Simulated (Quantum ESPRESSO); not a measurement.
# Grüneisen parameters and expansion of ZrO2 (Fm-3m), part 2 of 8

Which modes of ZrO2 drive its thermal expansion?

Quantum ESPRESSO 7.5; DFT LDA, scalar-relativistic, plane waves, PseudoDojo norm-conserving pseudopotentials.

So far. Step 2 (A first coarse run): The start is under -7.0 GPa at this level and looks like an insulator or semiconductor on this mesh.

The database entry behind the starting cell differs from later determinations by our own check (about 0.5 % short), so it need not match the best structure at ambient conditions.

## (3) Finding the static equilibrium

Phonons are second derivatives about a minimum, so cell and atoms are relaxed first, inside the symmetry of the start.

relax.in

```
&CONTROL
  calculation   = 'vc-relax'
  prefix        = 'x'
  outdir        = './tmp'
  pseudo_dir    = './pseudo'
  tprnfor       = .true.
  tstress       = .true.
  forc_conv_thr = 2.0d-05
  etot_conv_thr = 1.0d-07
  nstep         = 40
/
&SYSTEM
  ibrav       = 0
  nat         = 3
  ntyp        = 2
  ecutwfc     = 84.0
  occupations = 'fixed'
  nbnd        = 14
/
&ELECTRONS
  conv_thr         = 1.0d-11
  mixing_beta      = 0.7
  electron_maxstep = 100
/
&IONS
/
&CELL
  press_conv_thr = 0.1
/
ATOMIC_SPECIES
 Zr     91.2240  Zr.upf
 O      15.9990  O.upf
CELL_PARAMETERS angstrom
     0.000000000    2.535000000    2.535000000
     2.535000000    0.000000000    2.535000000
     2.535000000    2.535000000    0.000000000
ATOMIC_POSITIONS crystal
 Zr     0.000000000   0.000000000   0.000000000
 O      0.250000000   0.250000000   0.250000000
 O      0.750000000   0.750000000   0.750000000
K_POINTS automatic
 8 8 8 0 0 0
```

On the command line:

```sh
$ OMP_NUM_THREADS=1 mpirun -n 8 pw.x -nk 8 -in relax.in > relax.out
```

The log of the run:

```text
[banner, memory and clock lines left out]
Program PWSCF v.7.5

     Message from routine setup:
     using ibrav=0 with symmetry is DISCOURAGED, use correct ibrav instead

     G-vector sticks info

     bravais-lattice index     =            0
     lattice parameter (alat)  =       6.7747  a.u.
     unit-cell volume          =     219.8672 (a.u.)^3
     number of atoms/cell      =            3
     number of atomic types    =            2
     number of electrons       =        24.00
     number of Kohn-Sham states=           14
     kinetic-energy cutoff     =      84.0000  Ry
     charge density cutoff     =     336.0000  Ry
     scf convergence threshold =      1.0E-11
     mixing beta               =       0.7000
     number of iterations used =            8  plain     mixing
     energy convergence thresh.=      1.0E-07
     force convergence thresh. =      2.0E-05
     press convergence thresh. =      1.0E-01
     Exchange-correlation= SLA  PW   NOGX NOGC
                           (   1   4   0   0   0   0   0)
     nstep                     =           40

     celldm(1)=   6.774727  celldm(2)=   0.000000  celldm(3)=   0.000000
     celldm(4)=   0.000000  celldm(5)=   0.000000  celldm(6)=   0.000000

     crystal axes: (cart. coord. in units of alat)
               a(1) = (   0.000000   0.707107   0.707107 )
               a(2) = (   0.707107   0.000000   0.707107 )
               a(3) = (   0.707107   0.707107   0.000000 )

     reciprocal axes: (cart. coord. in units 2 pi/alat)
               b(1) = ( -0.707107  0.707107  0.707107 )
               b(2) = (  0.707107 -0.707107  0.707107 )
               b(3) = (  0.707107  0.707107 -0.707107 )

     PseudoPot. # 1 for Zr read from file:
     ./pseudo/Zr.upf
     Pseudo is Norm-conserving + core correction, Zval = 12.0
     Using radial grid of 1584 points,  6 beta functions with:
                l(1) =   0
                l(2) =   0
                l(3) =   1
                l(4) =   1
                l(5) =   2
                l(6) =   2

     PseudoPot. # 2 for O  read from file:
     ./pseudo/O.upf
     Pseudo is Norm-conserving + core correction, Zval =  6.0
     Using radial grid of  926 points,  5 beta functions with:
                l(1) =   0
                l(2) =   0
                l(3) =   1
                l(4) =   1
                l(5) =   2

     atomic species   valence    mass     pseudopotential
     Zr               12.00    91.22400     Zr( 1.00)
     O                 6.00    15.99900     O ( 1.00)

     48 Sym. Ops., with inversion, found

   Cartesian axes

     site n.     atom                  positions (alat units)
         1        Zr     tau(   1) = (   0.0000000   0.0000000   0.0000000  )
         2        O      tau(   2) = (   0.3535534   0.3535534   0.3535534  )
         3        O      tau(   3) = (   1.0606602   1.0606602   1.0606602  )

     number of k points=    29
                       cart. coord. in units 2pi/alat
        k(    1) = (   0.0000000   0.0000000   0.0000000), wk =   0.0039062
        k(    2) = (   0.0883883   0.0883883  -0.0883883), wk =   0.0312500
        k(    3) = (   0.1767767   0.1767767  -0.1767767), wk =   0.0312500
        k(    4) = (   0.2651650   0.2651650  -0.2651650), wk =   0.0312500
        k(    5) = (  -0.3535534  -0.3535534   0.3535534), wk =   0.0156250
        k(    6) = (   0.1767767   0.0000000   0.0000000), wk =   0.0234375
        k(    7) = (   0.2651650   0.0883883  -0.0883883), wk =   0.0937500
        k(    8) = (   0.3535534   0.1767767  -0.1767767), wk =   0.0937500
        k(    9) = (  -0.2651650  -0.4419417   0.4419417), wk =   0.0937500
        k(   10) = (  -0.1767767  -0.3535534   0.3535534), wk =   0.0937500
        k(   11) = (  -0.0883883  -0.2651650   0.2651650), wk =   0.0937500
        k(   12) = (   0.0000000  -0.1767767   0.1767767), wk =   0.0468750
        k(   13) = (   0.3535534   0.0000000   0.0000000), wk =   0.0234375
        k(   14) = (   0.4419417   0.0883883  -0.0883883), wk =   0.0937500
        k(   15) = (  -0.1767767  -0.5303301   0.5303301), wk =   0.0937500
        k(   16) = (  -0.0883883  -0.4419417   0.4419417), wk =   0.0937500
[...]
Dense  grid:    22995 G-vectors     FFT dimensions: (  40,  40,  40)

     Initial potential from superposition of free atoms

     starting charge      23.9980, renormalised to      24.0000
     Starting wfcs are   18 randomized atomic wfcs

     per-process dynamical memory:    20.0 Mb

     Self-consistent Calculation

     iteration #  1     ecut=    84.00 Ry     beta= 0.70
     Davidson diagonalization with overlap
     ethr =  1.00E-02,  avg # of iterations =  2.0

     total energy              =    -167.32024961 Ry
     estimated scf accuracy    <       1.08266381 Ry

     iteration #  2     ecut=    84.00 Ry     beta= 0.70
     Davidson diagonalization with overlap
     ethr =  4.51E-03,  avg # of iterations =  4.2

     total energy              =    -167.35952675 Ry
     estimated scf accuracy    <       2.35376245 Ry

     iteration #  3     ecut=    84.00 Ry     beta= 0.70
     Davidson diagonalization with overlap
     ethr =  4.51E-03,  avg # of iterations =  3.1

     total energy              =    -167.85205500 Ry
     estimated scf accuracy    <       0.00902075 Ry

     iteration #  4     ecut=    84.00 Ry     beta= 0.70
     Davidson diagonalization with overlap
     ethr =  3.76E-05,  avg # of iterations =  4.7

     total energy              =    -167.85541944 Ry
     estimated scf accuracy    <       0.01637089 Ry

     iteration #  5     ecut=    84.00 Ry     beta= 0.70
     Davidson diagonalization with overlap
     ethr =  3.76E-05,  avg # of iterations =  3.4

     total energy              =    -167.85904516 Ry
     estimated scf accuracy    <       0.00016826 Ry

     iteration #  6     ecut=    84.00 Ry     beta= 0.70
     Davidson diagonalization with overlap
     ethr =  7.01E-07,  avg # of iterations =  4.3

     total energy              =    -167.85896837 Ry
     estimated scf accuracy    <       0.00033399 Ry

     iteration #  7     ecut=    84.00 Ry     beta= 0.70
     Davidson diagonalization with overlap
     ethr =  7.01E-07,  avg # of iterations =  3.6

     total energy              =    -167.85905243 Ry
     estimated scf accuracy    <       0.00000697 Ry

     iteration #  8     ecut=    84.00 Ry     beta= 0.70
     Davidson diagonalization with overlap
     ethr =  2.91E-08,  avg # of iterations =  3.7

     total energy              =    -167.85904734 Ry
     estimated scf accuracy    <       0.00001553 Ry

[...]
Using radial grid of  926 points,  5 beta functions with:
                l(1) =   0
                l(2) =   0
                l(3) =   1
                l(4) =   1
                l(5) =   2

     atomic species   valence    mass     pseudopotential
     Zr               12.00    91.22400     Zr( 1.00)
     O                 6.00    15.99900     O ( 1.00)

     48 Sym. Ops., with inversion, found

   Cartesian axes

     site n.     atom                  positions (alat units)
         1        Zr     tau(   1) = (  -0.0000000   0.0000000  -0.0000000  )
         2        O      tau(   2) = (   0.3503572   0.3503572   0.3503572  )
         3        O      tau(   3) = (   1.0510715   1.0510715   1.0510715  )

     number of k points=    29
                       cart. coord. in units 2pi/alat
[...]
k(   22) = (   0.3567788   0.1783894   0.0000000), wk =   0.0937500
        k(   23) = (  -0.2675841  -0.4459735   0.6243628), wk =   0.1875000
        k(   24) = (  -0.1783894  -0.3567788   0.5351681), wk =   0.0937500
        k(   25) = (  -0.1783894  -0.5351681   0.7135575), wk =   0.0937500
        k(   26) = (  -0.0891947  -0.4459735   0.6243628), wk =   0.1875000
        k(   27) = (   0.0000000  -0.3567788   0.5351681), wk =   0.0937500
        k(   28) = (  -0.7135575   0.1783894   0.0000000), wk =   0.0468750
        k(   29) = (  -0.7135575   0.3567788  -0.0000000), wk =   0.0234375

     Dense  grid:    22219 G-vectors     FFT dimensions: (  40,  40,  40)

     Initial potential from superposition of free atoms

     starting charge      23.9980, renormalised to      24.0000
     Starting wfcs are   18 randomized atomic wfcs

     per-process dynamical memory:    21.4 Mb

     Self-consistent Calculation

[...]
total energy              =    -167.86046798 Ry
[...]
iteration #  9     ecut=    84.00 Ry     beta= 0.70
     Davidson diagonalization with overlap
     ethr =  5.58E-08,  avg # of iterations =  4.2

     total energy              =    -167.86047417 Ry
     estimated scf accuracy    <       0.00000813 Ry

     iteration # 10     ecut=    84.00 Ry     beta= 0.70
     Davidson diagonalization with overlap
     ethr =  3.39E-08,  avg # of iterations =  1.9

     total energy              =    -167.86047430 Ry
     estimated scf accuracy    <       0.00000108 Ry

     iteration # 11     ecut=    84.00 Ry     beta= 0.70
     Davidson diagonalization with overlap
     ethr =  4.49E-09,  avg # of iterations =  3.9

     total energy              =    -167.86047479 Ry
     estimated scf accuracy    <       0.00000020 Ry

     iteration # 12     ecut=    84.00 Ry     beta= 0.70
     Davidson diagonalization with overlap
     ethr =  8.44E-10,  avg # of iterations =  2.2

     total energy              =    -167.86047482 Ry
     estimated scf accuracy    <          9.5E-09 Ry

     iteration # 13     ecut=    84.00 Ry     beta= 0.70
     Davidson diagonalization with overlap
     ethr =  3.97E-11,  avg # of iterations =  4.0

     total energy              =    -167.86047482 Ry
     estimated scf accuracy    <          3.2E-10 Ry

     iteration # 14     ecut=    84.00 Ry     beta= 0.70
     Davidson diagonalization with overlap
     ethr =  1.32E-12,  avg # of iterations =  3.1

     total energy              =    -167.86047482 Ry
     estimated scf accuracy    <          6.9E-12 Ry

     iteration # 15     ecut=    84.00 Ry     beta= 0.70
     Davidson diagonalization with overlap
     ethr =  1.00E-13,  avg # of iterations =  3.9

     total energy              =    -167.86047482 Ry
     estimated scf accuracy    <          2.7E-12 Ry

     iteration # 16     ecut=    84.00 Ry     beta= 0.70
     Davidson diagonalization with overlap
     ethr =  1.00E-13,  avg # of iterations =  1.0

     End of self-consistent calculation

          k = 0.0000 0.0000 0.0000 (  2733 PWs)   bands (ev):

[...]
k = 0.1784 0.1784-0.1784 (  2782 PWs)   bands (ev):

[...]
k = 0.2676 0.2676-0.2676 (  2797 PWs)   bands (ev):

[...]
k = 0.1784 0.0000-0.0000 (  2766 PWs)   bands (ev):

[...]
k = 0.2676 0.0892-0.0892 (  2779 PWs)   bands (ev):

[...]
k = 0.3568 0.1784-0.1784 (  2782 PWs)   bands (ev):

[...]
k = 0.0000-0.1784 0.1784 (  2764 PWs)   bands (ev):

[...]
k = 0.3568 0.0000-0.0000 (  2786 PWs)   bands (ev):

[...]
k = 0.4460 0.0892-0.0892 (  2781 PWs)   bands (ev):

[...]
k =-0.1784-0.5352 0.5352 (  2788 PWs)   bands (ev):

[...]
k =-0.0892-0.4460 0.4460 (  2785 PWs)   bands (ev):

[...]
k = 0.0000-0.3568 0.3568 (  2778 PWs)   bands (ev):

[...]
k = 0.5352 0.0000-0.0000 (  2794 PWs)   bands (ev):

[...]
k =-0.0892-0.6244 0.6244 (  2792 PWs)   bands (ev):

[...]
k = 0.0000-0.5352 0.5352 (  2784 PWs)   bands (ev):

[...]
k =-0.7136-0.0000 0.0000 (  2778 PWs)   bands (ev):

[...]
k = 0.3568 0.1784 0.0000 (  2771 PWs)   bands (ev):

   -35.1520 -13.6188 -13.2633 -13.1683  -4.2923  -3.5085   7.6480   8.0495
[...]
k =-0.2676-0.4460 0.6244 (  2785 PWs)   bands (ev):

   -35.1352 -13.7484 -13.3737 -13.2026  -4.0329  -3.4911   7.6808   8.4070
[...]
k =-0.1784-0.3568 0.5352 (  2774 PWs)   bands (ev):

   -35.1282 -13.7970 -13.4195 -13.2195  -4.0624  -3.3303   7.6882   8.3310
[...]
k =-0.1784-0.5352 0.7136 (  2794 PWs)   bands (ev):

   -35.1283 -13.8082 -13.3643 -13.2595  -3.8308  -3.5789   7.1775   8.4069
     8.8876  10.9203  11.4216  11.4950  16.7153  17.0750

          k =-0.0892-0.4460 0.6244 (  2781 PWs)   bands (ev):

   -35.1213 -13.7630 -13.5169 -13.2724  -3.8059  -3.4517   7.2116   8.2309
     9.4403  10.3475  11.2508  11.9905  16.7940  17.2179

          k = 0.0000-0.3568 0.5352 (  2764 PWs)   bands (ev):

   -35.1242 -13.6793 -13.5862 -13.2449  -3.7313  -3.5787   7.5458   8.1165
     9.4817   9.9377  11.4258  11.7317  16.6610  17.2738

          k =-0.7136 0.1784 0.0000 (  2794 PWs)   bands (ev):

   -35.1185 -13.8776 -13.4055 -13.3012  -3.9543  -3.2599   6.6166   8.7184
     9.4890  10.6540  10.9910  12.4035  16.6033  17.3648

          k =-0.7136 0.3568-0.0000 (  2780 PWs)   bands (ev):

   -35.1184 -13.6500 -13.6500 -13.3039  -3.5961  -3.5961   7.5251   7.6328
    10.0433  10.0433  11.0661  12.2919  17.0211  17.2057

     highest occupied, lowest unoccupied level (ev):    12.5060   15.8639

!    total energy              =    -167.86047482 Ry
     estimated scf accuracy    <          5.1E-15 Ry

     The total energy is the sum of the following terms:
     one-electron contribution =     -20.36447503 Ry
     hartree contribution      =      26.10443765 Ry
     xc contribution           =     -36.70262721 Ry
     ewald contribution        =    -136.89781024 Ry

     convergence has been achieved in  16 iterations

     Forces acting on atoms (cartesian axes, Ry/au):

     atom    1 type  1   force =    -0.00000000    0.00000000    0.00000000
     atom    2 type  2   force =    -0.00000000    0.00000000    0.00000000
     atom    3 type  2   force =    -0.00000000    0.00000000   -0.00000000

     Total force =     0.000000     Total SCF correction =     0.000000

     Computing stress (Cartesian axis) and pressure

          total   stress  (Ry/bohr**3)                   (kbar)     P=       -0.20
  -0.00000138  -0.00000000   0.00000000           -0.20       -0.00        0.00
  -0.00000000  -0.00000138   0.00000000           -0.00       -0.20        0.00
   0.00000000   0.00000000  -0.00000138            0.00        0.00       -0.20

     XML data file, charge density, pseudopotentials, collected wavefunctions
```

The job ended after 19 s (8 MPI ranks of Arm Neoverse V1, shared host).

The steps of the relaxation:

| step | energy less that of the first step (eV) | largest force (eV/Å) | volume (Å³) |
| --- | --- | --- | --- |
| 1 | 0.0000 | 0.0000 | 32.58 |
| 2 | -0.0176 | 0.0000 | 31.43 |
| 3 | -0.0196 | 0.0000 | 31.72 |
| 4 | -0.0196 | 0.0000 | 31.71 |
| 5 | -0.0196 | 0.0000 | 31.71 |
| 6 | -0.0194 | 0.0000 | 31.71 |

| conventional cell, symmetrised | before | after | change |
| --- | --- | --- | --- |
| a (Å) | 5.070 | 5.024 | -0.9 % |
| b (Å) | 5.070 | 5.024 | -0.9 % |
| c (Å) | 5.070 | 5.024 | -0.9 % |
| volume (Å³/atom) | 10.86 | 10.57 | -2.7 % |

The relaxed structure:

```
CELL_PARAMETERS angstrom
0.00000 2.51208 2.51208
2.51208 0.00000 2.51208
2.51208 2.51208 0.00000
ATOMIC_POSITIONS crystal
Zr 0.00000 0.00000 0.00000
O 0.25000 0.25000 0.25000
O 0.75000 0.75000 0.75000
```

This step gave:

| Property | Result |
| --- | --- |
| volume per atom | 10.57 Å³ |
| pressure | -0.02 GPa |
| gap on the k-mesh | 3.358 eV |

After the last step pw.x solved the final cell once more on a basis chosen for it, which moves the energy without moving the atoms.

[end of part 2 of 8]

[Logs are printed without paths, hosts, clocks, repeated set-up lines and the standing remarks that a program may print on its own settings, such as how far it seeks lower states.]

[Hosts, paths, dates, database ids (printed as entryN), source tags and the programs' standing remarks are cut or masked in the printed files.]

[A step with changed settings may run another functional than the one named; its input shows which.]

[Of the runs on displaced cells, only some may be shown.]
